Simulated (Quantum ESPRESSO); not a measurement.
# CaC2: deformation potentials from strained cells, part 2 of 3

Aim: how do the band edges of CaC2 move and split under small strains? The cell was relaxed beforehand at this level; its volume lies 8.4 % under that of the starting entry.

Quantum ESPRESSO 7.5; DFT LDA, scalar-relativistic, plane waves, PseudoDojo norm-conserving pseudopotentials.

So far. Step 2 (Ground state): At this level the gap is 2.39 eV on the k-mesh of the self-consistent run, which can miss the band edges. Step 3 (Effective masses): The refined gap is 2.393 eV, within a few meV of the value on the ground-state mesh.

### Step 9. Strained cell: along x, +1 %

Input file bands.in:

```
&control
  verbosity = 'high'
   calculation = 'bands'
   prefix = 'x'
   outdir = './tmp'
   pseudo_dir = './pseudo'
/
&system
  nbnd = 16
   ibrav = 0
   nat = 3
   ntyp = 2
   ecutwfc = 82.0
   occupations = 'fixed'
/
&electrons
  diago_full_acc = .true.
  diago_thr_init = 1.0d-9
   conv_thr = 1.0d-10
   mixing_beta = 0.7
   electron_maxstep = 100
/
ATOMIC_SPECIES
 Ca     40.0780  Ca.upf
 C      12.0110  C.upf
CELL_PARAMETERS angstrom
     1.903195287    1.087931001    3.855343694
    -1.903195287    1.087931001    3.855343694
     0.000000000   -2.175862003    3.855343694
ATOMIC_POSITIONS crystal
 Ca     0.000000000   0.000000000   0.000000000
 C      0.553610488   0.553610488   0.554639832
 C      0.446389512   0.446389512   0.445360168
K_POINTS crystal
 5
   0.000000000  0.500000000  0.500000000 1
   0.500000000  0.000000000  0.500000000 1
   0.500000000  0.500000000  0.000000000 1
   0.000000000  0.000000000  0.000000000 1
   0.500000000  0.500000000  0.500000000 1
```

On the command line:

```
> OMP_NUM_THREADS=1 mpirun -n 4 pw.x -nk 4 -in bands.in > bands.out
```

Output:

```text
[banner, memory and clock lines left out]
Program PWSCF v.7.5

     Atomic positions and unit cell read from directory:
     ./tmp/x.save/

     Message from routine setup:
     using ibrav=0 with symmetry is DISCOURAGED, use correct ibrav instead

     G-vector sticks info

     bravais-lattice index     =            0
     lattice parameter (alat)  =       8.3810  a.u.
     unit-cell volume          =     323.2181 (a.u.)^3
     number of atoms/cell      =            3
     number of atomic types    =            2
     number of electrons       =        18.00
[...]
k = 0.5826-0.3397 0.3835 (  4048 PWs)   bands (ev):

   -33.7210 -15.1262 -15.0738 -14.9666  -7.5590   1.0408   2.4596   3.2554
[...]
k = 0.0000 0.6794 0.3835 (  4060 PWs)   bands (ev):

[...]
k = 0.0000 0.0000 0.0000 (  4023 PWs)   bands (ev):

[...]
[... levels at further points cut ...]
          k = 0.0000 0.0000 0.5752 (  4096 PWs)   bands (ev):

   -33.7378 -15.1639 -14.9158 -14.9150  -7.5528  -0.5750   3.0256   3.0546
     4.7589  10.4120  10.5619  10.7174  10.7750  11.2504  11.2912  12.3332

     XML data file, pseudopotentials, collected wavefunctions
```

Run time: 3.6 s. Hardware: 4 MPI ranks of Arm Neoverse V1, shared host; peak memory 0.14 GiB; 14 s of CPU time.

From the highest filled level of the list; bands 1 to 9 are filled. Levels at the listed points:

```
 k1   k2   k3  band 7 (eV)  band 8 (eV)  band 9 (eV)  band 10 (eV)  band 11 (eV)  band 12 (eV)
  0  0.5  0.5       -2.299       -1.503       -1.443         2.406         3.888          4.75
0.5    0  0.5       -2.299       -1.503       -1.443         2.406         3.888          4.75
0.5  0.5    0       -2.293       -1.524       -1.483         2.413         3.859         4.722
  0    0    0       -2.725      -0.9353      -0.9072         2.851         2.901         4.161
0.5  0.5  0.5       -1.733       -1.704            0         5.653         5.803         5.958
```

### Step 10. Ground state of the strained cell: along x, -1 %

The same strain reversed: the difference of the two runs gives the linear term.

The cell differs from the one that the last finished run ended in (a 4.435 → 4.419 Å, b 4.435 → 4.419 Å, γ 50.8 → 49.9°).

Input file relax.in:

```
&control
   calculation = 'relax'
   prefix = 'x'
   outdir = './tmp'
   pseudo_dir = './pseudo'
   tprnfor = .true.
   tstress = .true.
   forc_conv_thr = 1.5d-04
   etot_conv_thr = 1.0d-06
   nstep = 40
/
&system
   ibrav = 0
   nat = 3
   ntyp = 2
   ecutwfc = 82.0
   occupations = 'fixed'
   nbnd = 11
/
&electrons
   conv_thr = 1.0d-10
   mixing_beta = 0.7
   electron_maxstep = 100
/
&ions
/
ATOMIC_SPECIES
 Ca     40.0780  Ca.upf
 C      12.0110  C.upf
CELL_PARAMETERS angstrom
     1.865508252    1.087931001    3.855343694
    -1.865508252    1.087931001    3.855343694
     0.000000000   -2.175862003    3.855343694
ATOMIC_POSITIONS crystal
 Ca     0.000000000   0.000000000   0.000000000
 C      0.553925699   0.553925699   0.553925699
 C      0.446074301   0.446074301   0.446074301
K_POINTS automatic
 6 6 6 0 0 0
```

On the command line:

```
> OMP_NUM_THREADS=1 mpirun -n 4 pw.x -nk 4 -in relax.in > relax.out
```

Output:

```text
[banner, memory and clock lines left out]
Program PWSCF v.7.5

     Message from routine setup:
     using ibrav=0 with symmetry is DISCOURAGED, use correct ibrav instead

     G-vector sticks info

     bravais-lattice index     =            0
     lattice parameter (alat)  =       8.3507  a.u.
     unit-cell volume          =     316.8177 (a.u.)^3
     number of atoms/cell      =            3
     number of atomic types    =            2
     number of electrons       =        18.00
[...]
bfgs converged in   9 scf cycles and   7 bfgs steps
     (criteria: energy <  1.0E-06 Ry, force <  1.5E-04 Ry/Bohr)

     End of BFGS Geometry Optimization

     Final energy             =    -101.4483051444 Ry

     File ./tmp/x.bfgs deleted, as requested
Begin final coordinates

ATOMIC_POSITIONS (crystal)
[...]
C                0.5545160703        0.5545160703        0.5526548362
C                0.4454839297        0.4454839297        0.4473451638
End final coordinates

     XML data file, charge density, pseudopotentials, collected wavefunctions
[key lines of the parts left out:]
!    total energy              =    -101.44830514 Ry
convergence has been achieved in   6 iterations
```

The job ended after 2.1 min (4 MPI ranks; peak memory 0.14 GiB; 8.4 min of CPU time).

Hardly anything moved in the relaxation; the energy changed by under 0.2 meV an atom.

### Step 11. Strained cell: along x, -1 %

bands.in: that of step 9 with these lines changed.

```diff
@@ -26,4 +26,4 @@
 CELL_PARAMETERS angstrom
-     1.903195287    1.087931001    3.855343694
-    -1.903195287    1.087931001    3.855343694
+     1.865508252    1.087931001    3.855343694
+    -1.865508252    1.087931001    3.855343694
      0.000000000   -2.175862003    3.855343694
@@ -31,4 +31,4 @@
  Ca     0.000000000   0.000000000   0.000000000
- C      0.553610488   0.553610488   0.554639832
- C      0.446389512   0.446389512   0.445360168
+ C      0.554516070   0.554516070   0.552654836
+ C      0.445483930   0.445483930   0.447345164
 K_POINTS crystal
```

On the command line:

```
> OMP_NUM_THREADS=1 mpirun -n 4 pw.x -nk 4 -in bands.in > bands.out
```

Output:

```text
[banner, memory and clock lines left out]
Program PWSCF v.7.5

     Atomic positions and unit cell read from directory:
     ./tmp/x.save/

     Message from routine setup:
     using ibrav=0 with symmetry is DISCOURAGED, use correct ibrav instead

     G-vector sticks info

     bravais-lattice index     =            0
     lattice parameter (alat)  =       8.3507  a.u.
     unit-cell volume          =     316.8177 (a.u.)^3
     number of atoms/cell      =            3
     number of atomic types    =            2
     number of electrons       =        18.00
[...]
k = 0.5922-0.3385 0.3821 (  3988 PWs)   bands (ev):

   -33.4548 -14.8899 -14.8160 -14.7112  -7.3966   1.2476   2.6070   3.3735
[...]
k = 0.0000 0.6770 0.3821 (  3980 PWs)   bands (ev):

[...]
k = 0.0000 0.0000 0.0000 (  3943 PWs)   bands (ev):

[...]
[... levels at further points cut ...]
          k = 0.0000 0.0000 0.5731 (  3972 PWs)   bands (ev):

   -33.4748 -14.9174 -14.6523 -14.6520  -7.3944  -0.4506   3.2060   3.2389
     4.9272  10.7027  10.7668  10.9543  11.0105  11.4671  11.5083  12.6139

     XML data file, pseudopotentials, collected wavefunctions
```

Run time: 3.7 s. Hardware: 4 MPI ranks; peak memory 0.14 GiB.

From the highest filled level of the list; bands 1 to 9 are filled. Levels at the listed points:

```
 k1   k2   k3  band 7 (eV)  band 8 (eV)  band 9 (eV)  band 10 (eV)  band 11 (eV)  band 12 (eV)
  0  0.5  0.5        -2.32       -1.554       -1.445         2.382         3.866         4.794
0.5    0  0.5        -2.32       -1.554       -1.445         2.382         3.866         4.794
0.5  0.5    0       -2.322       -1.524       -1.403         2.364         3.906          4.82
  0    0    0       -2.727      -0.9072      -0.8763          2.86         2.914         4.224
0.5  0.5  0.5       -1.721       -1.688            0         5.776          5.84         6.027
```

### Step 12. Ground state of the strained cell: along z, +1 %

A stretch along z gives the potentials and stresses for that axis.

The cell differs from the one that the last finished run ended in (a 4.419 → 4.461 Å, b 4.419 → 4.461 Å, c 4.427 → 4.461 Å, α 50.3 → 50.0°, β 50.3 → 50.0°).

relax.in: that of step 10 with these lines changed.

```diff
@@ -30,5 +30,5 @@
 CELL_PARAMETERS angstrom
-     1.865508252    1.087931001    3.855343694
-    -1.865508252    1.087931001    3.855343694
-     0.000000000   -2.175862003    3.855343694
+     1.884351770    1.087931001    3.893897131
+    -1.884351770    1.087931001    3.893897131
+     0.000000000   -2.175862003    3.893897131
 ATOMIC_POSITIONS crystal
```

On the command line:

```
> OMP_NUM_THREADS=1 mpirun -n 4 pw.x -nk 4 -in relax.in > relax.out
```

Output:

```text
[banner, memory and clock lines left out]
Program PWSCF v.7.5

     Message from routine setup:
     using ibrav=0 with symmetry is DISCOURAGED, use correct ibrav instead

     G-vector sticks info

     bravais-lattice index     =            0
     lattice parameter (alat)  =       8.4293  a.u.
     unit-cell volume          =     323.2181 (a.u.)^3
     number of atoms/cell      =            3
     number of atomic types    =            2
     number of electrons       =        18.00
[...]
bfgs converged in   4 scf cycles and   2 bfgs steps
     (criteria: energy <  1.0E-06 Ry, force <  1.5E-04 Ry/Bohr)

     End of BFGS Geometry Optimization

     Final energy             =    -101.4483172523 Ry

     File ./tmp/x.bfgs deleted, as requested
Begin final coordinates

ATOMIC_POSITIONS (crystal)
[...]
C                0.5534173109        0.5534173109        0.5534173109
C                0.4465826891        0.4465826891        0.4465826891
End final coordinates

     XML data file, charge density, pseudopotentials, collected wavefunctions
[key lines of the parts left out:]
!    total energy              =    -101.44831725 Ry
convergence has been achieved in   6 iterations
```

Wall time 39 s (4 MPI ranks); peak memory 0.14 GiB; 2.6 min of CPU time.

The relaxation ends 1.9 meV an atom lower, with a largest force of 0.0014 eV/Å.

### Step 13. Strained cell: along z, +1 %

bands.in: that of step 11 with these lines changed.

```diff
@@ -26,9 +26,9 @@
 CELL_PARAMETERS angstrom
-     1.865508252    1.087931001    3.855343694
-    -1.865508252    1.087931001    3.855343694
-     0.000000000   -2.175862003    3.855343694
+     1.884351770    1.087931001    3.893897131
+    -1.884351770    1.087931001    3.893897131
+     0.000000000   -2.175862003    3.893897131
 ATOMIC_POSITIONS crystal
  Ca     0.000000000   0.000000000   0.000000000
- C      0.554516070   0.554516070   0.552654836
- C      0.445483930   0.445483930   0.447345164
+ C      0.553417311   0.553417311   0.553417311
+ C      0.446582689   0.446582689   0.446582689
 K_POINTS crystal
```

On the command line:

```
> OMP_NUM_THREADS=1 mpirun -n 4 pw.x -nk 4 -in bands.in > bands.out
```

Output:

```text
[banner, memory and clock lines left out]
Program PWSCF v.7.5

     Atomic positions and unit cell read from directory:
     ./tmp/x.save/

     Message from routine setup:
     using ibrav=0 with symmetry is DISCOURAGED, use correct ibrav instead

     G-vector sticks info

     bravais-lattice index     =            0
     lattice parameter (alat)  =       8.4293  a.u.
     unit-cell volume          =     323.2181 (a.u.)^3
     number of atoms/cell      =            3
     number of atomic types    =            2
     number of electrons       =        18.00
[...]
k = 0.5918-0.3417 0.3818 (  4038 PWs)   bands (ev):

   -33.7251 -15.1387 -15.0734 -14.9725  -7.5432   1.0575   2.4367   3.2210
[...]
k = 0.0000 0.6833 0.3818 (  4038 PWs)   bands (ev):

[...]
k = 0.0000 0.0000 0.0000 (  4011 PWs)   bands (ev):

[...]
[... levels at further points cut ...]
          k = 0.0000 0.0000 0.5728 (  4066 PWs)   bands (ev):

   -33.7433 -15.1645 -14.9185 -14.9185  -7.5528  -0.5821   3.0903   3.0903
     4.6944  10.4859  10.4950  10.7213  10.7213  11.2657  11.2657  12.3050

     XML data file, pseudopotentials, collected wavefunctions
```

It took 3.1 s on 4 MPI ranks; peak memory 0.14 GiB.

From the highest filled level of the list; bands 1 to 9 are filled. Levels at the listed points:

```
 k1   k2   k3  band 7 (eV)  band 8 (eV)  band 9 (eV)  band 10 (eV)  band 11 (eV)  band 12 (eV)
  0  0.5  0.5       -2.258       -1.473       -1.359          2.42         3.923         4.804
0.5    0  0.5       -2.258       -1.473       -1.359          2.42         3.923         4.804
0.5  0.5    0       -2.258       -1.473       -1.359          2.42         3.923         4.804
  0    0    0        -2.72      -0.8314      -0.8314          2.97          2.97         4.249
0.5  0.5  0.5       -1.604       -1.604            0         5.792         5.801         6.027
```

### Step 14. Ground state of the strained cell: along z, -1 %

The opposite sign, so that central differences cancel the even orders.

The cell differs from the one that the last finished run ended in (a 4.461 → 4.393 Å, b 4.461 → 4.393 Å, c 4.461 → 4.393 Å, α 50.0 → 50.8°, β 50.0 → 50.8°, γ 50.0 → 50.8°).

relax.in: that of step 12 with these lines changed.

```diff
@@ -30,5 +30,5 @@
 CELL_PARAMETERS angstrom
-     1.884351770    1.087931001    3.893897131
-    -1.884351770    1.087931001    3.893897131
-     0.000000000   -2.175862003    3.893897131
+     1.884351770    1.087931001    3.816790257
+    -1.884351770    1.087931001    3.816790257
+     0.000000000   -2.175862003    3.816790257
 ATOMIC_POSITIONS crystal
```

On the command line:

```
> OMP_NUM_THREADS=1 mpirun -n 4 pw.x -nk 4 -in relax.in > relax.out
```

Output:

```text
[banner, memory and clock lines left out]
Program PWSCF v.7.5

     Message from routine setup:
     using ibrav=0 with symmetry is DISCOURAGED, use correct ibrav instead

     G-vector sticks info

     bravais-lattice index     =            0
     lattice parameter (alat)  =       8.3024  a.u.
     unit-cell volume          =     316.8177 (a.u.)^3
     number of atoms/cell      =            3
     number of atomic types    =            2
     number of electrons       =        18.00
[...]
bfgs converged in   4 scf cycles and   2 bfgs steps
     (criteria: energy <  1.0E-06 Ry, force <  1.5E-04 Ry/Bohr)

     End of BFGS Geometry Optimization

     Final energy             =    -101.4483046876 Ry

     File ./tmp/x.bfgs deleted, as requested
Begin final coordinates

ATOMIC_POSITIONS (crystal)
[...]
C                0.5544442208        0.5544442208        0.5544442208
C                0.4455557792        0.4455557792        0.4455557792
End final coordinates

     XML data file, charge density, pseudopotentials, collected wavefunctions
[key lines of the parts left out:]
!    total energy              =    -101.44830469 Ry
convergence has been achieved in   6 iterations
```

Wall time 29 s (4 MPI ranks); peak memory 0.14 GiB.

The relaxation ends 2.0 meV an atom lower, with a largest force of 0.0015 eV/Å.

(Part 2 of 3 ends here.)

[Launcher and loader lines and one remark on files are left out of these logs.]

[Logs are printed without paths, hosts, clocks, repeated set-up lines and the standing remarks that a program may print on its own settings, such as how far it seeks lower states.]

[Hosts, paths, dates, database ids (printed as entryN), source tags and the programs' standing remarks are cut or masked in the printed files.]
